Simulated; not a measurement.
**Computing U for Mn in SrMn2P2**

Wanted: U for Mn in SrMn2P2 without fitting to experiment, with its cost and its spread between recipes.

Calculated with an electronic-structure code; functionals named at each step; plane waves, collinear spin, no spin–orbit coupling.

### Step 1. Set-up

It takes space group P-3m1 (No. 164, trigonal). Conventional cell: a = 3.852 Å, b = 3.852 Å, c = 7.126 Å, α = 90.00°, β = 90.00°, γ = 120.00°. Nearest to Sr lie 6 P at 3.06 Å. Mn has 4 P at 2.27 to 2.32 Å nearest. Nearest to P lie 4 Mn at 2.27 to 2.32 Å and 3 Sr at 3.06 Å. Farther neighbours are not listed.

The cell comes from a database of computed structures, and need not be the one that the compound takes in experiment.

### Step 2. Choosing the state

The response depends on the magnetic state, so a state is chosen first.

2 starts were run under PBE; the lowest per atom is taken, and its run is shown. Energies are taken at zero occupation width.

Input file input.yaml:

```yaml
crystal:
  lattice:
    - [3.851726377, 0.0, 0.0]
    - [-1.925863189, 3.335692891, 0.0]
    - [0.0, 0.0, 7.125747]
  atoms:
    - { symbol: Sr, position: [0.0, 0.0, 0.0] }
    - { symbol: Mn, position: [0.666666667, 0.333333333, 0.387774], spin: 3.5 }
    - { symbol: Mn, position: [0.333333333, 0.666666667, 0.612226], spin: -3.5 }
    - { symbol: P, position: [0.666666667, 0.333333333, 0.705941] }
    - { symbol: P, position: [0.333333333, 0.666666667, 0.294059] }
magnetization:
  spin_polarized: true
kpoints:
  mp_grid: { grid: [12, 12, 6] }
hamiltonian:
  xc: pbe
scf:
  occupations: { method: fermi_dirac, width: 0.09 }
output:
  eigenvalues: true
  write_density: true
  write_potential: true
  elf: true
  volumetric_format: npy
```

On the command line:

```bash
> dft run input.yaml --threads 2 --pin off --max-ram 5120MiB --backend cpu --events-out ev --progress --plain --runs-dir out
```

Numbers of over 12 decimals in the logs are rounded to 6 here.

The log of the run:

```text
Engine: dft, aarch64-unknown-linux-gnu
Pseudopotentials: kind: paw
Pseudopotential: Sr, paw, valence charge 10, recommended cutoff 420 eV (normal), Sr.paw
Pseudopotential: Mn, paw, valence charge 15, recommended cutoff 420 eV (normal), Mn.paw
Pseudopotential: P, paw, valence charge 5, recommended cutoff 420 eV (normal), P.paw
Functional definition: PBE
  parameter kappa = 0.804
  parameter beta = 0.066725
  exchange = pbe_x(kappa = kappa, mu = beta*pi^2/3)
  correlation = pbe_c(beta = beta)
Crystal: 5 atoms, lattice volume = 91.553 Å³
Basis set: ecut = 420 eV, 1811 PW (Γ)
Bands: 35, of which v1, the nominal top of the filled ones, is band 25 counted from 1 (24 counted from 0)
Symmetry: 6 space group operations
Space group: P3m1 (ITA 156), of the structure as read, at distance tolerance 4.5e-5 Å
Magnetic group: BNS 164.87 (UNI 1317), of the structure as read, at distance tolerance 4.5e-5 Å
k-points: 100 of 864 (time reversal used)
Non-local potential: Sr, projectors of the file, l = 0: 3, l = 1: 2, l = 2: 2
Non-local potential: Mn, projectors of the file, l = 0: 3, l = 1: 2, l = 2: 3, l = 3: 1
Non-local potential: P, projectors of the file, l = 0: 2, l = 1: 2, l = 2: 2
PAW form: soft (Blöchl's): semilocal exchange-correlation on the pseudo side does not see the compensation charge
PAW one-centre angular grid: Sr, 110 points (default); XC on 64 Gauss nodes
PAW one-centre angular grid: Mn, 590 points (default); XC on 64 Gauss nodes
PAW one-centre angular grid: P, 110 points (default); XC on 64 Gauss nodes
[...]
SCF 1 converged in 15 iterations: F = -12856.621336 eV  dr2 = 9.72e-8
[...]
SCF converged after 15 iterations
Magnetization: 0.0000 μB (25.0000 up, 25.0000 down)
Absolute magnetization: 6.0291 μB (∫|ρ↑−ρ↓|, with the PAW one-centre terms)
Spin contamination: 2.5640 ħ² per cell (⟨S²⟩ above its minimum at these occupations)
Per-site moments (μB) at R_I (Å): [(1.2171910733930227e-6, 1.260383), (2.531978, 0.935211), (-2.531955, 0.935211), (0.026316, 0.935211), (-0.026319, 0.935211)]
Free energy (F): -12856.621336 eV
Harris-Foulkes:  -12856.621336 eV  (|F-HF|=9.19e-8)
Internal energy: -12856.525933 eV  (E = F + TS)
E sigma→0 (E₀):  -12856.573635 eV
Entropy (-TS):   -0.095403 eV (-19.081 meV/atom)
Fermi energy:    11.074677 eV
--- Per-component energies (eV) ---
  E_band       = -612.112871
  E_kinetic    = 1003.955140
  E_local      = -6414.578000  (includes V_loc(G=0)·N_el)
  E_nonlocal   = 755.762645
  E_hartree    = 2639.279053
  E_xc         = -527.379377
  E_vxc        = -579.552183  (∫ρ·V_xc dr)
  E_paw        = -6435.671714  (= ΣΔE_a)
  E_vpaw       = -656.252686  (= ΣTr[D̂ρ^β])
  E_aug_tail   = -0.000014  (compensation charges beyond the density's cutoff)
  E_ewald      = -3877.893667
  E_smearing   = -0.095403  (= −TS)
  E_closure    = -0.000000  (closes the sum)
  Σ components = -12856.621336   (vs F -12856.621336, Δ=0.00e0)
--- Band table (eV; the first three rows and the last of 200) ---
  k-point 0 ↑: bands = [... 21 lower, 9.3748, 10.5803, 11.4535, 11.4535, 12.4668, 12.7540, 12.7540, 13.7818, ... 6 higher]
  k-point 1 ↑: bands = [... 21 lower, 9.3930, 10.5186, 11.4271, 11.4271, 12.2410, 12.7480, 12.7480, 14.1655, ... 6 higher]
  k-point 2 ↑: bands = [... 21 lower, 9.4302, 10.3862, 11.3737, 11.3737, 11.9711, 12.7399, 12.7399, 13.9552, ... 6 higher]
  k-point 99 ↓: bands = [... 21 lower, 9.0475, 9.6976, 9.7557, 10.0257, 11.0885, 11.7746, 11.8773, 12.7398, ... 6 higher]
```

Run time: 96 s. Hardware: 2 threads of Arm Neoverse N1, shared host; peak memory 0.7 GiB; 3.2 min of CPU time.

The column dr2 measures how far the density is from self-consistency, as an energy; F and HF (Harris–Foulkes) agree once it is small.

```tsv
start	atoms	final state	energy (meV an atom)
parallel ++	5	ferromagnetic	22.9
compensated +−	5	antiferromagnetic	0.0
```

Spin moment in the sphere by atom:

```tsv
atom	spin moment in the sphere (μB)
Sr1	0.00
Mn2	2.53
Mn3	-2.53
P4	0.03
P5	-0.03
```

Spin density of the compensated +− start:

Spin density in the ac plane at fractional y = 0.333, with atoms of Mn and P within 0.2 Å of it.

Ten even steps from '0' (-0.1 e/Å³) to '9' (4.6 e/Å³), each cell a mean:
```
00000000000000
00000000000000
00000000000000
00000000000000
00000000000000
00000000000000
00000000000000
00000000000000
00000000000000
00000000000000
00000000000000
00000000000000
00000000121000
00000001465200
00000002597300
00000001354100
00000000011000
00000000000000
00000000000000
00000000000000
00000000000000
00000000000000
00000000000000
00000000000000
```
Columns run along a (3.9 Å), rows up along c (7.1 Å). Atoms in or near the plane, at fractional coordinates: Mn at (0.67, 0.39), P at (0.67, 0.71).

### Step 3. PBE

A run without U, to see what the plain functional makes of this start.

Input file input.yaml:

```yaml
crystal:
  lattice:
    - [3.851726377, 0.0, 0.0]
    - [-1.925863189, 3.335692891, 0.0]
    - [0.0, 0.0, 7.125747]
  atoms:
    - { symbol: Sr, position: [0.0, 0.0, 0.0] }
    - { symbol: Mn, position: [0.666666667, 0.333333333, 0.387774], spin: 2.8 }
    - { symbol: Mn, position: [0.333333333, 0.666666667, 0.612226], spin: -2.8 }
    - { symbol: P, position: [0.666666667, 0.333333333, 0.705941] }
    - { symbol: P, position: [0.333333333, 0.666666667, 0.294059] }
magnetization:
  spin_polarized: true
kpoints:
  mp_grid: { grid: [12, 12, 6] }
hamiltonian:
  xc: pbe
scf:
  occupations: { method: fermi_dirac, width: 0.1 }
output:
  eigenvalues: true
```

The log of the run:

```text
[...]
Crystal: 5 atoms, lattice volume = 91.553 Å³
Basis set: ecut = 420 eV, 1811 PW (Γ)
Bands: 34, of which v1, the nominal top of the filled ones, is band 25 counted from 1 (24 counted from 0)
Symmetry: 6 space group operations
[...]
k-points: 100 of 864 (time reversal used)
[...]
Starting moments: Σ|m| = 5.6 μB on 2 of 5 sites
[...]
SCF iter   1: F=—  HF=-12857.579726 eV  |F-HF|=—  |Δ(HF+E_count)|=         —  Δρ=3.57e-2 (↑3.56e-2 ↓3.57e-2)  dr2=1.03e1  dr2_m=6.54e-2  M=0.001 μB ∫|m|=5.560 μB  β_m=0.30  ethr=3.10e-3  ⟨swp⟩=8.3  Hψ=37094  notcnv=0
[...]
SCF iter  15: F=-12856.632401 eV  HF=-12856.632401 eV  |F-HF|=6.42e-8  |Δ(HF+E_count)|=   1.91e-9  Δρ=3.85e-6 (↑3.63e-6 ↓3.85e-6)  dr2=6.76e-8  dr2_m=9.28e-10  M=-0.000 μB ∫|m|=6.012 μB  ethr=1.86e-11  ⟨swp⟩=3.4  Hψ=25989  notcnv=0
SCF 1 converged in 15 iterations: F = -12856.632401 eV  dr2 = 6.76e-8
[...]
SCF converged after 15 iterations
Magnetization: -0.0000 μB (25.0000 up, 25.0000 down)
Absolute magnetization: 6.0124 μB (∫|ρ↑−ρ↓|, with the PAW one-centre terms)
[...]
Per-site moments (μB) at R_I (Å): [(-9.364815128267805e-7, 1.260383), (2.524944, 0.935211), (-2.524961, 0.935211), (0.026676, 0.935211), (-0.026673, 0.935211)]
Free energy (F): -12856.632401 eV
[...]
Internal energy: -12856.517104 eV  (E = F + TS)
E sigma→0 (E₀):  -12856.574752 eV
Entropy (-TS):   -0.115297 eV (-23.059 meV/atom)
Fermi energy:    11.069915 eV
[...]
--- Band table (eV; the first three rows and the last of 200) ---
  k-point 0 ↑: bands = [... 21 lower, 9.3759, 10.5804, 11.4529, 11.4529, 12.4666, 12.7547, 12.7547, 13.7811, ... 5 higher]
  k-point 1 ↑: bands = [... 21 lower, 9.3941, 10.5190, 11.4265, 11.4265, 12.2405, 12.7487, 12.7487, 14.1639, ... 5 higher]
  k-point 2 ↑: bands = [... 21 lower, 9.4313, 10.3870, 11.3732, 11.3732, 11.9701, 12.7406, 12.7406, 13.9536, ... 5 higher]
  k-point 99 ↓: bands = [... 21 lower, 9.0486, 9.6999, 9.7566, 10.0295, 11.0853, 11.7727, 11.8762, 12.7362, ... 5 higher]
```

Run time: 80 s. Hardware: 2 threads; peak memory 0.68 GiB.

This step gave:

* magnetization: 0 μB
* final state: antiferromagnetic
* largest moment: 2.525 μB

### Step 4. A changed input

The input is changed on purpose, to see how the run answers a poor choice.

input.yaml, as its differences from that of step 3:

```diff
@@ -6,3 +6,3 @@
   atoms:
-    - { symbol: Sr, position: [0.0, 0.0, 0.0] }
+    - { symbol: Xx, position: [0.0, 0.0, 0.0] }
     - { symbol: Mn, position: [0.666666667, 0.333333333, 0.387774], spin: 2.8 }
@@ -19,2 +19,3 @@
   occupations: { method: fermi_dirac, width: 0.1 }
+  max_iter: 50
 output:
```

The log of the run:

```text
Error: YAML parse error: error: line 7 column 17: `Xx` is not an element symbol (H … Og, case-exact)
 --> <input>:7:17
  |
5 |     - [0.0, 0.0, 7.125747]
6 |   atoms:
7 |     - { symbol: Xx, position: [0.0, 0.0, 0.0] }
  |                 ^ `Xx` is not an element symbol (H … Og, case-exact)
8 |     - { symbol: Mn, position: [0.666666667, 0.333333333, 0.387774], spin: 2.8 }
9 |     - { symbol: Mn, position: [0.333333333, 0.666666667, 0.612226], spin: -2.8 }
  |
```

Run time: 0.03 s. Hardware: 2 threads; peak memory 0.02 GiB.

The program refused the input before any cycle.

The program's message: “Error: YAML parse error: error: line 7 column 17: `Xx` is not an element symbol (H … Og, case-exact)”

The change that led to it: crystal.atoms[0].symbol = "Xx".

### Step 5. PBE, one cell

The cheapest recipe shifts the site in the one cell.

input.yaml, as its differences from that of step 4:

```diff
@@ -6,3 +6,3 @@
   atoms:
-    - { symbol: Xx, position: [0.0, 0.0, 0.0] }
+    - { symbol: Sr, position: [0.0, 0.0, 0.0] }
     - { symbol: Mn, position: [0.666666667, 0.333333333, 0.387774], spin: 2.8 }
@@ -14,8 +14,8 @@
 kpoints:
-  mp_grid: { grid: [12, 12, 6] }
+  mp_grid: { grid: [8, 8, 4] }
 hamiltonian:
   xc: pbe
+  hubbard: { sites: [{ species: Mn, l: d, u_eff: linear-response }] }
 scf:
   occupations: { method: fermi_dirac, width: 0.1 }
-  max_iter: 50
 output:
```

The log of the run:

```text
Sr: projections on atomic orbitals take those of the free atom [Ar 3d10] 4s2 4p6 5s2, of charge +0.00 (hamiltonian.pseudopotentials.projection_atoms); the dataset's partial waves leave at most 2.8e-6 of an orbital's norm unspanned inside its sphere
Mn: projections on atomic orbitals take those of the free atom [Ne] 3s2 3p6 3d5 4s2, of charge +0.00 (hamiltonian.pseudopotentials.projection_atoms); the dataset's partial waves leave at most 9.0e-7 of an orbital's norm unspanned inside its sphere
P: projections on atomic orbitals take those of the free atom [Ne] 3s2 3p3, of charge +0.00 (hamiltonian.pseudopotentials.projection_atoms); the dataset's partial waves leave at most 1.0e-7 of an orbital's norm unspanned inside its sphere
[...]
davidson cushion auto → off  (block headroom 9 ≥ Hubbard manifold empty extent 5; pin scf.eigensolver.cushion to override)
LR-U cycle 1: input U_eff = [0.000, 0.000] eV
Crystal: 5 atoms, lattice volume = 91.553 Å³
Basis set: ecut = 420 eV, 1811 PW (Γ)
Bands: 34, of which v1, the nominal top of the filled ones, is band 25 counted from 1 (24 counted from 0)
Symmetry: 6 space group operations
[...]
k-points: 35 of 256 (time reversal used)
[...]
Starting moments: Σ|m| = 5.6 μB on 2 of 5 sites
[...]
iter 1 solved again at ethr=6.55e-3 eV; its pass at ethr=1.00e-1 eV (dr2=3.28e0 eV) is discarded
[...]
SCF iter  10: F=—  HF=-12856.631411 eV  |F-HF|=—  |Δ(HF+E_count)|=   6.40e-4  Δρ=1.35e-4 (↑1.02e-4 ↓1.35e-4)  dr2=1.05e-5  dr2_m=6.47e-6  M=0.000 μB ∫|m|=5.988 μB  β_m=0.30  ethr=2.96e-7  ⟨swp⟩=3.2  Hψ=5467  notcnv=0
[...]
spin-set hold released at iteration 10 (site moments contracting): the magnetisation degrees of freedom join the quasi-Newton model from the next iteration; the mixer history was flushed
SCF iter  11: F=—  HF=-12856.631787 eV  |F-HF|=—  |Δ(HF+E_count)|=   3.76e-4  Δρ=1.78e-4 (↑1.78e-4 ↓1.17e-4)  dr2=1.74e-5  dr2_m=1.41e-5  M=-0.000 μB ∫|m|=5.991 μB  β_m=0.65  ethr=2.11e-8  ⟨swp⟩=4.1  Hψ=5610  notcnv=0
[...]
SCF iter  24: F=-12856.632197 eV  HF=-12856.632197 eV  |F-HF|=1.82e-12  |Δ(HF+E_count)|=    0.00e0  Δρ=1.20e-8 (↑1.20e-8 ↓7.20e-9)  dr2=3.42e-13  dr2_m=3.20e-14  M=-0.000 μB ∫|m|=6.008 μB  ethr=1.00e-12  ⟨swp⟩=2.0  Hψ=4242  notcnv=0
SCF 1 converged in 24 iterations: F = -12856.632197 eV  dr2 = 3.42e-13
[...]
Starting moments: Σ|m| = 5.6 μB on 2 of 5 sites; this step starts from the density that it was given
[...]
eigensolver tolerance schedule: the retry pair's looser diagonalisation over-reported the residual by 0.23 of it (diagonalisation noise at 0.24 of the residual, at the tolerance the schedule requests for it); recorded, not acted on — ethr = c·dr2/N_el stays at c = 1.0e-1
[...]
SCF 2 converged in 12 iterations: F = -12856.558730 eV  dr2 = 7.29e-12
[...]
SCF 3 converged in 12 iterations: F = -12856.705698 eV  dr2 = 3.82e-12
[...]
LR-U cycle 1: largest |computed − input| of the U and V asked for = 3.6024 eV
LR-U result after 1 cycle(s), on one cell, whose images are shifted too, at d_alpha = 0.0125 eV:
  orbit [1]: n₀ = 5.8787, χ₀ = -1.0323 eV⁻¹, χ = -0.2145 eV⁻¹, U = 3.602 eV, projected Ū = 3.602 eV over the magnetic orbit of site 1 (written back: yes)
[...]
Signs of the perturbation — the screened responses to the two lie 0.07 % off their mean on orbit [1]
[...]
SCF 4 converged in 17 iterations: F = -12852.614928 eV  dr2 = 8.54e-9
[...]
SCF converged after 17 iterations
Magnetization: 0.0000 μB (25.0000 up, 25.0000 down)
Absolute magnetization: 8.6318 μB (∫|ρ↑−ρ↓|, with the PAW one-centre terms)
[...]
Per-site moments (μB) at R_I (Å): [(7.430837008278229e-8, 1.260383), (3.648199, 0.935211), (-3.648199, 0.935211), (0.018089, 0.935211), (-0.018089, 0.935211)]
Free energy (F): -12852.614928 eV
[...]
Internal energy: -12852.578170 eV  (E = F + TS)
E sigma→0 (E₀):  -12852.596549 eV
Entropy (-TS):   -0.036758 eV (-7.352 meV/atom)
Fermi energy:    11.606630 eV
[...]
--- Band table (eV; the first three rows and the last of 70) ---
  k-point 0 ↑: bands = [... 21 lower, 9.2387, 10.3987, 11.9350, 11.9350, 12.5395, 13.2138, 13.2138, 14.1710, ... 5 higher]
  k-point 1 ↑: bands = [... 21 lower, 9.2691, 9.9415, 11.8371, 11.8371, 12.4692, 13.2379, 13.2379, 14.6987, ... 5 higher]
  k-point 2 ↑: bands = [... 21 lower, 9.3008, 9.4252, 11.7400, 11.7400, 12.4314, 13.2892, 13.2892, 14.5060, ... 5 higher]
  k-point 34 ↓: bands = [... 21 lower, 8.1526, 8.7162, 9.0877, 9.5393, 12.4806, 12.6301, 12.7553, 13.9315, ... 5 higher]
Occupation matrices written to <dir>
```

It took 2.2 min on 2 threads; peak memory 0.52 GiB; 4.3 min of CPU time.

Site by site:

```tsv
site	electrons	χ₀ (1/eV)	χ (1/eV)	U (eV)
Mn2	5.879	-1.032	-0.2145	3.60
Mn3	5.879	-1.032	-0.2145	3.60
```

For Mn2 the on-site elements alone give 1/χ₀ − 1/χ = 3.69 eV, the inverses of the full matrices 3.34 eV, and the program reports 3.60 eV, after an interpolation towards a dense mesh that it makes on unshifted meshes and on single cells of several shells. The state, moments and gap printed next belong to the closing SCF at this U.

This step gave:

* magnetization: 0 μB
* final state: antiferromagnetic
* largest moment: 3.648 μB

U on Mn is 3.60 eV. All images of the site are shifted together here, so the value is not converged.

### Step 6. PBE, q-mesh 2×2×1

A mesh of wavevectors stands for a supercell in which the shifted site is farther from its images.

input.yaml, as its differences from that of step 5:

```diff
@@ -17,3 +17,5 @@
   xc: pbe
-  hubbard: { sites: [{ species: Mn, l: d, u_eff: linear-response }] }
+  hubbard:
+    sites: [{ species: Mn, l: d, u_eff: linear-response }]
+    lr: { qmesh: [2, 2, 1] }
 scf:
```

The log of the run:

```text
[...]
LR-U cycle 1: input U_eff = [0.000, 0.000] eV
Crystal: 5 atoms, lattice volume = 91.553 Å³
Basis set: ecut = 420 eV, 1811 PW (Γ)
Bands: 34, of which v1, the nominal top of the filled ones, is band 25 counted from 1 (24 counted from 0)
Symmetry: 6 space group operations
[...]
k-points: 35 of 256 (time reversal used)
[...]
Starting moments: Σ|m| = 5.6 μB on 2 of 5 sites
[...]
SCF iter  24: F=-12856.632197 eV  HF=-12856.632197 eV  |F-HF|=1.82e-12  |Δ(HF+E_count)|=    0.00e0  Δρ=1.20e-8 (↑1.20e-8 ↓7.20e-9)  dr2=3.42e-13  dr2_m=3.20e-14  M=-0.000 μB ∫|m|=6.008 μB  ethr=1.00e-12  ⟨swp⟩=2.0  Hψ=4242  notcnv=0
SCF 1 converged in 24 iterations: F = -12856.632197 eV  dr2 = 3.42e-13
[...]
LR-U reference ψ shed before the perturbed-orbit SCFs — 0.06 GiB of wavefunction and exchange-operator storage released
NSCF: frozen V_eff on 35 k-points
[...]
DFPT response loops at q = (0, -0.5, 0) (fractional): preconditioner auto → Kerker (q_TF=auto, 2.467 Å⁻¹) (partly filled bands, converged f_vac=0.000); β = 1.00, the filter's whole step (`scf.mixing.beta` (0.30) is not read by the response loops under this deck's `scf.mixing.preconditioner`; to damp them name `kerker` or `kerker_dos`, under which they read `scf.mixing.beta`, and type it under 1.00, their step now; both keys bind the ground state too); Broyden in place of MSR1
[...]
LR-U cycle 1: largest |computed − input| of the U and V asked for = 3.9714 eV
LR-U result after 1 cycle(s), on the 2×2×1 q mesh at shift [0, 0, 0]:
[...]
q = [0.0000, 0.0000, 0.0000], weight 0.2500: sites [1] shifted on 35 pairs of k-points with 34 bands, 9 passes, the loops' stops and last bands leave some 1.0e-4 eV⁻¹ in χ
[...]
SCF 2 converged in 18 iterations: F = -12852.328163 eV  dr2 = 1.57e-8
[...]
SCF converged after 18 iterations
Magnetization: -0.0000 μB (25.0000 up, 25.0000 down)
Absolute magnetization: 8.7499 μB (∫|ρ↑−ρ↓|, with the PAW one-centre terms)
[...]
Per-site moments (μB) at R_I (Å): [(-2.6841794245765578e-8, 1.260383), (3.701261, 0.935211), (-3.701260, 0.935211), (0.017070, 0.935211), (-0.017070, 0.935211)]
Free energy (F): -12852.328163 eV
[...]
Internal energy: -12852.295636 eV  (E = F + TS)
E sigma→0 (E₀):  -12852.311900 eV
Entropy (-TS):   -0.032527 eV (-6.505 meV/atom)
Fermi energy:    11.644687 eV
[...]
--- Band table (eV; the first three rows and the last of 70) ---
  k-point 0 ↑: bands = [... 21 lower, 9.2747, 10.4088, 11.9370, 11.9370, 12.5481, 13.3117, 13.3117, 14.2055, ... 5 higher]
  k-point 1 ↑: bands = [... 21 lower, 9.3049, 9.9246, 11.8374, 11.8374, 12.5058, 13.3371, 13.3371, 14.7175, ... 5 higher]
  k-point 2 ↑: bands = [... 21 lower, 9.3365, 9.3748, 11.7390, 11.7390, 12.4820, 13.3928, 13.3928, 14.5527, ... 5 higher]
  k-point 34 ↓: bands = [... 21 lower, 8.0865, 8.7017, 9.0708, 9.5314, 12.5918, 12.7006, 12.8594, 14.0454, ... 5 higher]
Occupation matrices written to <dir>
```

The job ended after 4.3 min (2 threads; peak memory 1.1 GiB; 8.6 min of CPU time).

Site by site:

```tsv
site	electrons	χ₀ (1/eV)	χ (1/eV)	U (eV)
Mn2	5.879	-1.201	-0.2061	3.97
Mn3	5.879	-1.201	-0.2061	3.97
```

For Mn2 the on-site elements alone give 1/χ₀ − 1/χ = 4.02 eV, the inverses of the full matrices 3.93 eV, and the program reports 3.97 eV, after an interpolation towards a dense mesh that it makes on unshifted meshes and on single cells of several shells. The state, moments and gap printed next belong to the closing SCF at this U.

Numbers from this step:

```yaml
magnetization: 0 μB
final_state: antiferromagnetic
largest_moment: 3.701 μB
```

U on Mn is 3.97 eV here against 3.60 eV (+10 %) in the run that differs in the way the response is sampled alone (PBE, one cell), at 2.0 times its CPU time.

(Continued in part 2 of 2.)

[Logs and program files are shortened in this print: banners, set-up blocks, solver, clock and traceback lines can be left out without a mark of their own.]

[Logs are printed without paths, hosts, clocks, repeated set-up lines and the standing remarks that a program may print on its own settings, such as how far it seeks lower states.]

[Hosts, paths, dates, database ids (printed as entryN), source tags and the programs' standing remarks are cut or masked in the printed files.]

[Where a cell is said to come from a database of computed structures, the database is the Materials Project.]
